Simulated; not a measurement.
# Na_i (void) (0) in a 54-atom cell of ZnSe (F-43m), part 2 of 2

Wanted: the geometry of Na_i (void) at charge 0 in ZnSe (F-43m), and the states that it brings. We take a cell of 54 host atoms with 1 Na put in.

Plane-wave PAW DFT, r2SCAN; relaxation and single points of a defect supercell.

So far: Set-up; Relaxation, r2SCAN.

### 3. Single point

Level of this step: plane-wave PAW DFT, r2SCAN; single point of a neutral defect supercell on the structure relaxed with r2SCAN; PAW set soft_1.

Defect states can disperse in a cell of this size, so the energy is taken again at a 2×2×2 shifted mesh, on the relaxed structure. This run also reports how far each state near the gap is spread, and the spin density at the nuclei.

The sampling is now a 2×2×2 shifted mesh.

q0_M1.point/input.yaml reads:

```yaml
crystal:
  checkpoint: "../q0_M1.relax.run"
  host: checkpoint
basis:
  ecutwfc: 500
  xc_grid: 2
hamiltonian:
  xc: r2scan
  pseudopotentials: { kind: paw, paw: { folder: soft_1 } }
kpoints:
  mp_grid: { grid: [2, 2, 2], shift: [0.5, 0.5, 0.5] }
magnetization:
  spin_polarized: true
  initial_magnetization: 1
  spin_locking: { lock_magnetization: hard }
scf:
  occupations: { method: fermi_dirac, width: 0.01 }
  max_iter: 80
output:
  forces: true
  eigenvalues: true
  charged_corrections:
    epsilon: 7.48
    static_epsilon: 10.54
    defect_position: [0.166667, 0.833333, 0.833333]
  eigenstates: { localisation: true }
  populations: true
  efg: {}
  band_densities: [{ bands: [v1, v1] }, { bands: [c1, c1] }]
  write_density: true
  write_potential: true
  volumetric_format: npy
  elf: true
checkpoint:
  read: "../q0_M1.relax.run"
  write: "../q0_M1.point.run"
  compress: false
  write_wavefunctions: false
  write_every: 100000
```

Launch:

```sh
$ dft run input.yaml --threads 4 --pin off --max-ram 15073MiB --backend cpu --events-out ev --progress --plain --runs-dir out
```

Numbers of over 12 decimals in the logs are rounded to 6 here.

The log of the run:

```text
[...]
crystal.checkpoint: the structure is that of <dir>, a `relax` run, at its step 9: its result, under r2scan at a charge of 0 e; 55 atoms read, 0 with a starting moment; crystal.structure_sha256 for this input is
[...]
Crystal: 55 atoms, lattice volume = 1227.092 Å³
Basis set: ecut = 500 eV, 30923 PW (Γ), exchange–correlation on 180×180×180 points (8 copies of the dense FFT grid, shifted against one another)
Bands: 460, of which v1, the nominal top of the filled ones, is band 383 counted from 1 (382 counted from 0)
Symmetry: 1 space group operations
[...]
k-points: 4 of 8 (time reversal used)
[...]
Stability of the state it starts from, as read at its close in the collinear treatment: not read, because the mixer in use, unlike msr1, does not test its closes by its own steps (another_mixer); its run was given moments
Starting moments: Σ|m| = 1 μB on 55 of 55 sites; this step starts from the density that it was given
[...]
SCF iter   1: F=—  HF=-239235.540654 eV  |F-HF|=—  |Δ(HF+E_count)|=         —  Δρ=1.06e-3 (↑1.05e-3 ↓1.06e-3)  dr2=8.06e-2  dr2_τ=3.77e-4  dr2_m=2.29e-4  M=1.000 μB ∫|m|=1.052 μB  β_m=1.20  ethr=9.83e-6  ⟨swp⟩=6.8  Hψ=21465  notcnv=0
[...]
spin=Collinear: Kerker preconditioning applied to the charge; magnetization (m = ρ↑ − ρ↓) channel mixes plain (no charge-response kernel on spin).
SCF iter   2: F=—  HF=-239235.534202 eV  |F-HF|=—  |Δ(HF+E_count)|=   6.45e-3  Δρ=8.05e-4 (↑8.00e-4 ↓8.05e-4)  dr2=4.93e-2  dr2_τ=4.56e-5  dr2_m=1.26e-5  M=1.000 μB ∫|m|=1.048 μB  β_m=1.20  ethr=9.83e-6  ⟨swp⟩=2.4  Hψ=4305  notcnv=0  κ⁻¹=1.0e0(r=1)
[...]
SCF iter  12: F=-239235.526757 eV  HF=-239235.526757 eV  |F-HF|=7.45e-9  |Δ(HF+E_count)|=   9.72e-8  Δρ=8.05e-7 (↑8.04e-7 ↓8.05e-7)  dr2=1.79e-8  dr2_τ=6.72e-11  dr2_m=2.92e-10  M=1.000 μB ∫|m|=1.047 μB  ethr=1.27e-11  ⟨swp⟩=7.6  Hψ=22784  notcnv=0
SCF 1 converged in 12 iterations: F = -239235.526757 eV  dr2 = 1.79e-8
[...]
this state was not tested for a lower state beside it, because the mixer in use, unlike msr1, does not test its closes by its own steps (another_mixer; see scf.mixing.algorithm and scf.lower_state_search)
SCF converged after 12 iterations
Magnetization: 1.0000 μB (383.0000 up, 382.0000 down)
Absolute magnetization: 1.0465 μB (∫|ρ↑−ρ↓|, with the PAW one-centre terms)
[...]
Per-site moments (μB) at R_I (Å): [(0.012842, 0.994817), (0.010165, 0.994817), (0.00767411, 1.006415), [... 52 left out ...]
Free energy (F): -239235.526757 eV
[...]
Internal energy: -239235.520865 eV  (E = F + TS)
E sigma→0 (E₀):  -239235.523811 eV
Entropy (-TS):   -0.005892 eV (-0.107 meV/atom)
Fermi energy:    9.157862 (↑ 9.556516, ↓ 7.531402) eV
[...]
--- Forces (eV/Å), atoms counted from 1 ---
  atom   1  Zn    -0.06439063    -0.03045815    -0.02976278
  atom   2  Se     0.04777871     0.03999431     0.03968344
  [... 2 atoms left out ...]
  atom   5  Zn    -0.03902148    -0.01264819    -0.03557145
  atom   6  Se     0.08867103    -0.02485852     0.08620497
  [... 6 atoms left out ...]
  atom  13  Zn    -0.03920731    -0.03579083    -0.01341996
  atom  14  Se     0.08526964     0.08771362    -0.02392983
  [... 3 atoms left out ...]
  atom  18  Se     0.03791860     0.03908828     0.03694390
  [... 4 atoms left out ...]
  atom  23  Zn    -0.03242291    -0.03034630    -0.06610811
  [... 7 atoms left out ...]
  atom  31  Zn    -0.03250936    -0.06637428    -0.03043627
  [... 3 atoms left out ...]
  atom  35  Zn    -0.01061712    -0.03625916    -0.03716005
  atom  36  Se    -0.02653336     0.08979008     0.08771398
  [... 18 atoms left out ...]
  atom  55  Na    -0.01266945    -0.01538027    -0.01346628
  max |Σ_I F_I| component: 1.17e-3 eV/Å
--- PAW observables at the nuclei: V_zz in 10²¹ V/m², potentials from the cell's mean, atoms counted from 1 ---
  [... 8 lines on atoms farther from the defect left out ...]
  atom   5  Zn V_zz =    -2.732012   η = 0.5751   by run symmetry: allowed
            electrostatic potential = -3942.703026 V   contact ρ = 169883.060275 e/Å³   contact ρ_s (e/Å³): all electrons +1.879787, valence +1.897621
  atom   6  Se V_zz =    -2.625387   η = 0.2385   by run symmetry: allowed
[...]
atom  13  Zn V_zz =    -2.734479   η = 0.5753   by run symmetry: allowed
[...]
atom  14  Se V_zz =    -2.622572   η = 0.2396   by run symmetry: allowed
[...]
atom  18  Se V_zz =    -1.959177   η = 0.0035   by run symmetry: allowed
[...]
atom  23  Zn V_zz =    -3.012422   η = 0.6099   by run symmetry: allowed
[...]
atom  31  Zn V_zz =    -3.019418   η = 0.6106   by run symmetry: allowed
[...]
atom  35  Zn V_zz =    -2.741645   η = 0.5759   by run symmetry: allowed
[...]
atom  36  Se V_zz =    -2.624129   η = 0.2432   by run symmetry: allowed
[...]
atom  55  Na V_zz =    +0.026850   η = 0.1305   by run symmetry: allowed
[...]
--- Band table (eV; the first three rows and the last of 8) ---
[...]
[... further k-points left out ...]
--- Löwdin populations: 55 sites ---
  site symbol       q [e]    m [muB]
     0     Zn     10.7473     0.0287
     1     Se     17.1080     0.0121
  [... 2 atoms left out ...]
     4     Zn     10.7485     0.0296
     5     Se     17.1167     0.0159
  [... 6 atoms left out ...]
    12     Zn     10.7486     0.0297
    13     Se     17.1166     0.0159
  [... 3 atoms left out ...]
    17     Se     17.1156     0.0139
  [... 4 atoms left out ...]
    22     Zn     10.7471     0.0285
  [... 7 atoms left out ...]
    30     Zn     10.7473     0.0287
  [... 3 atoms left out ...]
    34     Zn     10.7485     0.0296
    35     Se     17.1168     0.0159
  [... 18 atoms left out ...]
    54     Na      8.4237     0.0320
  spilling = 0.006615 (of n_electrons = 765.000000)
--- Band densities, each state counted as filled ---
  window                                       electrons  max residual (eV)  cut levels
  bands: [v1, v1]                    1.000000 + 1.000000             3.9e-4           0
  bands: [c1, c1]                    1.000000 + 1.000000             2.4e-4           0
```

Elapsed: 17 min, on 4 threads of Arm Neoverse V1, shared host; peak memory 13 GiB; 64 min of CPU time.

The column dr2 measures how far the density is from self-consistency, as an energy; F and HF (Harris–Foulkes) agree once it is small.

Under r2SCAN at a 2×2×2 shifted mesh the largest force component on this structure is 0.09 eV/Å.

From eigenstates.tsv, first k-point; energies on the run's zero. The participation number counts the atoms that a state is spread over, of 55; bands count from 0.

```
spin  band  energy (eV)  occupation  participation  largest share on  share
down   376        5.674        1.00           44.6              Se46   0.04
down   377        5.682        1.00           37.4               Se8   0.04
down   378        5.876        1.00           42.5              Se10   0.03
down   379        5.876        1.00           42.5              Se38   0.03
down   380        6.291        1.00           40.9              Se28   0.03
down   381        6.292        1.00           40.9              Se40   0.03
down   382        8.764        0.00           53.6               Zn1   0.02
down   383        9.461        0.00           51.9               Zn1   0.03
down   384        9.631        0.00           51.5               Zn5   0.03
down   385        9.861        0.00           43.2              Zn17   0.05
down   386        9.873        0.00           36.6              Zn31   0.07
  up   378        5.867        1.00           42.5              Se10   0.03
  up   379        5.867        1.00           42.5              Se38   0.03
  up   380        6.283        1.00           40.9              Se28   0.04
  up   381        6.283        1.00           40.9              Se40   0.03
  up   382        8.714        1.00           53.4               Zn1   0.03
  up   383        9.405        1.00           51.2               Zn1   0.03
  up   384        9.576        0.12           50.6              Zn45   0.03
  up   385        9.823        0.00           43.0              Zn17   0.05
  up   386        9.828        0.00           35.2              Zn31   0.07
  up   387        9.829        0.00           35.3              Zn23   0.07
  up   388        9.942        0.00           40.6              Zn15   0.05
```

Löwdin populations of the atoms near the centre, and their excess over far atoms of the same element, which can also hold differences between inequivalent host sites (the log counts sites from 0):

```
atom  distance from the centre (Å)  electrons  excess
Na55                          0.00      8.424       -
Se36                          2.55     17.117   0.009
Se14                          2.56     17.117   0.009
 Se6                          2.56     17.117   0.009
Se18                          2.56     17.116   0.008
Zn35                          2.93     10.749   0.030
Zn13                          2.93     10.749   0.030
 Zn5                          2.93     10.748   0.030
```

The atoms' spheres hold 0.50 of the 1 μB, none over 0.02 μB.

Contact couplings A = (2/3) μ0 ge μB gN μN ρs / (2S h), for each element's most abundant magnetic isotope:

```
atom  isotope  distance from the centre (Å)  contact spin density (e/Å³)  A (MHz)
Se18     77Se                          2.56                         2.79    354.1
Se14     77Se                          2.56                         2.72    345.7
 Se6     77Se                          2.56                         2.72    344.9
Se36     77Se                          2.55                         2.72    344.7
Se32     77Se                          4.72                         1.79    227.6
 Se2     77Se                          4.72                         1.79    227.6
Se24     77Se                          4.72                         1.79    227.5
Se50     77Se                          4.72                         1.79    226.6
 Se8     77Se                          4.72                         1.79    226.6
Se34     77Se                          4.72                         1.79    226.6
```

Spin density in the ac plane at fractional y = 0.833, through the centre, with atoms of Na within 0.45 Å of it.

Values in units of 1e-3 e/Å³, 13 rows by 16 columns, each cell a mean:
```
0.4 0.1 0.1 1.0 1.5 0.6 0.2 0.2 0.3 0.7 0.5 0.2 0.1 0.2 1.0 1.3
0.7 0.3 0.4 0.7 1.0 0.6 0.3 0.3 0.4 0.5 0.4 0.2 0.2 0.3 0.6 0.7
0.3 0.4 0.3 0.2 0.1 0.0 0.6 0.5 0.3 0.3 0.1 0.4 0.4 0.3 0.3 0.0
1.2 1.6 0.2 0.5 0.3 0.5 1.9 0.9 0.4 0.3 0.3 1.0 0.9 0.3 0.4 0.2
0.3 0.4 0.0 0.7 1.2 0.3 0.3 0.2 0.3 0.7 0.4 0.2 0.3 0.1 0.6 0.7
0.5 0.3 0.3 0.6 1.0 0.8 0.3 0.3 0.5 0.7 0.6 0.3 0.2 0.3 0.5 0.6
0.2 0.4 0.3 0.3 0.2 0.1 0.3 0.3 0.3 0.3 0.1 0.3 0.3 0.3 0.3 0.1
0.9 1.1 0.3 0.2 0.1 0.6 1.3 0.6 0.2 0.2 0.3 1.0 0.9 0.3 0.2 0.2
0.3 0.5 0.1 0.3 0.4 0.3 0.6 0.3 0.2 0.5 0.2 0.4 0.4 0.1 0.5 0.3
0.4 0.2 0.2 0.5 0.7 0.5 0.3 0.3 0.4 0.7 0.6 0.2 0.2 0.3 0.7 0.8
0.4 0.4 0.3 0.4 0.3 0.2 0.4 0.4 0.4 0.4 0.2 0.2 0.3 0.3 0.4 0.3
0.9 1.3 0.4 0.3 0.2 0.5 1.1 0.7 0.4 0.3 0.3 0.8 0.7 0.3 0.3 0.2
0.7 1.4 0.1 0.5 0.4 0.4 1.2 0.5 0.3 0.4 0.3 0.9 0.8 0.2 0.6 0.2
```
Columns run along a (12.0 Å), rows up along c (12.0 Å). Atoms in or near the plane, at fractional coordinates: Na at (0.17, 0.83).

Electrostatic potential energy in the ac plane at fractional y = 0.833, through the centre, with atoms of Na within 0.45 Å of it. With pseudopotentials it is smooth inside the atoms' cores, unlike the true potential.

Ten even steps from '0' (-8 eV) to '9' (12 eV), each cell a mean:
```
8877788999999877899999998778999999
8876667889999999999999999999999999
8863002688999999999999999999999999
8873000168899999999999999999999999
7776200037777889999998767899999988
4346752257753358999998521479999986
3003787778862014799998620037999997
7423688888886324789999863236899998
9877789999999877889999998778899999
9999999999999999999999999999999999
9999999999999999999999999999999999
9999999999999999999999999999999999
7789999999877789999998777899999988
3136899999742258999998521479999986
3002689999851015899998620037999997
7422589999985214799999863136899999
9877789999998777899999998778899999
9999999999999999999999999999999999
9999999999999999999999999999999999
8999999999999999999999999999999999
6679999999876789999998767899999987
3136899999741258999998521479999986
4103789999851004899998620037999998
8544689999986324789999863236899999
```
Columns run along a (12.0 Å; values clipped at the 3rd and 97th percentile), rows up along c (12.0 Å). Atoms in or near the plane, at fractional coordinates: Na at (0.17, 0.83).

ELF of down spins in the ac plane at fractional y = 0.833, through the centre, with atoms of Na within 0.45 Å of it. It is the smooth field of the valence electrons, not physical close to the nuclei.

Values, 13 rows by 16 columns, each cell a mean:
```
0.27 0.34 0.31 0.14 0.07 0.21 0.46 0.52 0.27 0.07 0.14 0.40 0.53 0.37 0.10 0.09
0.14 0.20 0.43 0.21 0.11 0.20 0.08 0.05 0.03 0.09 0.22 0.13 0.05 0.04 0.05 0.19
0.67 0.33 0.36 0.46 0.20 0.68 0.58 0.22 0.02 0.25 0.66 0.66 0.34 0.04 0.13 0.57
0.80 0.78 0.40 0.09 0.19 0.73 0.81 0.69 0.21 0.16 0.67 0.81 0.75 0.34 0.09 0.55
0.56 0.70 0.58 0.19 0.09 0.38 0.65 0.69 0.38 0.07 0.26 0.60 0.68 0.48 0.10 0.18
0.10 0.15 0.15 0.06 0.09 0.10 0.11 0.17 0.10 0.06 0.11 0.10 0.14 0.11 0.06 0.10
0.55 0.27 0.04 0.04 0.34 0.57 0.38 0.08 0.02 0.21 0.56 0.48 0.16 0.02 0.09 0.47
0.80 0.75 0.38 0.05 0.39 0.77 0.78 0.54 0.10 0.21 0.71 0.80 0.66 0.21 0.09 0.57
0.68 0.77 0.64 0.18 0.15 0.57 0.77 0.72 0.34 0.09 0.42 0.73 0.76 0.50 0.10 0.27
0.15 0.31 0.30 0.11 0.07 0.11 0.27 0.34 0.18 0.06 0.08 0.20 0.34 0.24 0.07 0.07
0.39 0.14 0.02 0.03 0.25 0.40 0.20 0.03 0.02 0.15 0.40 0.28 0.06 0.02 0.09 0.39
0.78 0.66 0.23 0.04 0.42 0.76 0.73 0.38 0.05 0.25 0.71 0.76 0.52 0.10 0.12 0.62
0.75 0.79 0.59 0.13 0.22 0.69 0.80 0.72 0.28 0.12 0.58 0.79 0.77 0.44 0.08 0.39
```
Columns run along a (12.0 Å), rows up along c (12.0 Å). Atoms in or near the plane, at fractional coordinates: Na at (0.17, 0.83).

From the caveats of place-levels on the r2SCAN run of this state at a 2×2×2 shifted mesh, each cut to its opening words:

- charge 0 (1 μB): a band-filling correction moves a carrier to the host's band edge, which changes its energy by -0.924 eV
- charge 0 (1 μB): its moments are held at its close (magnetization.spin_locking), by a field of 0.396 eV a Bohr magneton, and its energy and levels are of the state that this [...]
- charge 0 (1 μB): flagged: stability check not made

### 4. Results

```yaml
charge: 0
total_moment: 1.00 μB, locked in the input
energy_gained_in_the_first_finished_relaxation_of_this_state_as_set_up: 1.06 eV, from the start as set up
largest_displacement_from_the_places_given_at_the_start: 0.11 Å
neighbours_of_na55: Se 2.56, Se 2.56, Se 2.56, Se 2.57, Zn 2.93, Zn 2.93, Zn 2.93, Zn 2.94, Zn 2.94, Zn 2.94 Å
states_at_the_filling_edge: filled in part
```

In words: At charge 0 the cell relaxes by 1.06 eV from its start (a figure that depends in part on that start) in its first finished relaxation; after the last one (r2SCAN) atoms stand up to 0.11 Å from the places given at the start. place-levels (r2SCAN) holds charge 0 at 1 μB, and puts (+1/0) at 1.86 eV (with band filling) above the valence top, with a gap of 1.86 eV. The energy fell by 1.059 eV from the randomly displaced start; against the sites as typed, Se18 ends farthest off, by 0.11 Å, once the mean shift is taken out. Under r2SCAN at a 2×2×2 shifted mesh, some levels at the filling edge are filled in part, under a smearing of 0.01 eV. Under r2SCAN at a 2×2×2 shifted mesh, the place-levels run that reads this state adds a band-filling term of -0.92 eV, which it does where it finds carriers beyond a band edge of the host. Under r2SCAN the spin or a carrier reads as spread out; as far as it is, those hyperfine couplings shrink as the cell grows and aren't those of a centre alone. Limits: r2SCAN makes the gap too small and tends to spread out bound carriers.

[Logs are printed without paths, hosts, clocks, repeated set-up lines and the standing remarks that a program may print on its own settings, such as how far it seeks lower states.]

[Hosts, paths, dates, database ids (printed as entryN), source tags and the programs' standing remarks are cut or masked in the printed files.]

[A defect's name tells the site on which it was built; relaxed atoms can leave that site.]

[For some hosts the program warned that the k-mesh of the response run may be too coarse for force constants and the static dielectric constant; such warnings are not shown here.]
